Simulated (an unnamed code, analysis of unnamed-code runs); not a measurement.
Entries from a set of simulations; values are calculated unless marked as measured.

**Migration in La2O3 (P-3m1): V_O hop (2.9 Å), charge +2**

The cell holds 19 atoms: 8 La and 11 O. Cell: a = 9.070 Å, b = 9.070 Å, c = 7.194 Å, α = 124.0°, β = 124.0°, γ = 96.5°. It derives from La2O3 (space group P-3m1). Nearest the centre at fractional (0.750, 0.500, 0.750): O12 at 1.24 Å, La5 at 1.98 Å, La2 at 2.16 Å, O14 at 2.90 Å, O13 at 2.94 Å, O10 at 3.09 Å, O9 at 3.13 Å, La4 at 3.26 Å. The cell carries charge +2.

* method: plane-wave PAW DFT, PBEsol; relaxation of all atoms of a defect supercell at fixed charge in a uniform background (and 1 further level or step)
* program: unnamed code
* settings of one run: cutoff 420 eV, 1×1×1 k-mesh, hop length ideal 2.86256 Å
* cost: 3 runs, 91 s in all on 8 threads of Arm Neoverse N1, shared host (the runs of this entry)
* notes: The cell carries charge +2 in a uniform background. One k-point samples the zone, so gaps and level spacings can miss the band edges. What this leaves open: one k-point off the zone centre stands for the whole zone; periodic copies of the defect are only 7.2 Å apart; spin–orbit coupling, which can matter with heavy atoms, is left out.
* barrier forward: 0.79 eV
* barrier backward: 0.79 eV
* end less start: 0.00 eV
* hop length: 2.43 Å
* band iterations, as the log counts them: 9

The top of the band lies 0.79 eV above the start and 0.79 eV above the end, which are alike in energy and neighbours. In the end relaxations the farther half of the atoms moved by 0.18 Å r.m.s. or more, so the host itself may distort at this sampling, and part of the barrier may belong to that.

[Hosts, paths, dates, database ids (printed as entryN), source tags and the programs' standing remarks are cut or masked in the printed files.]
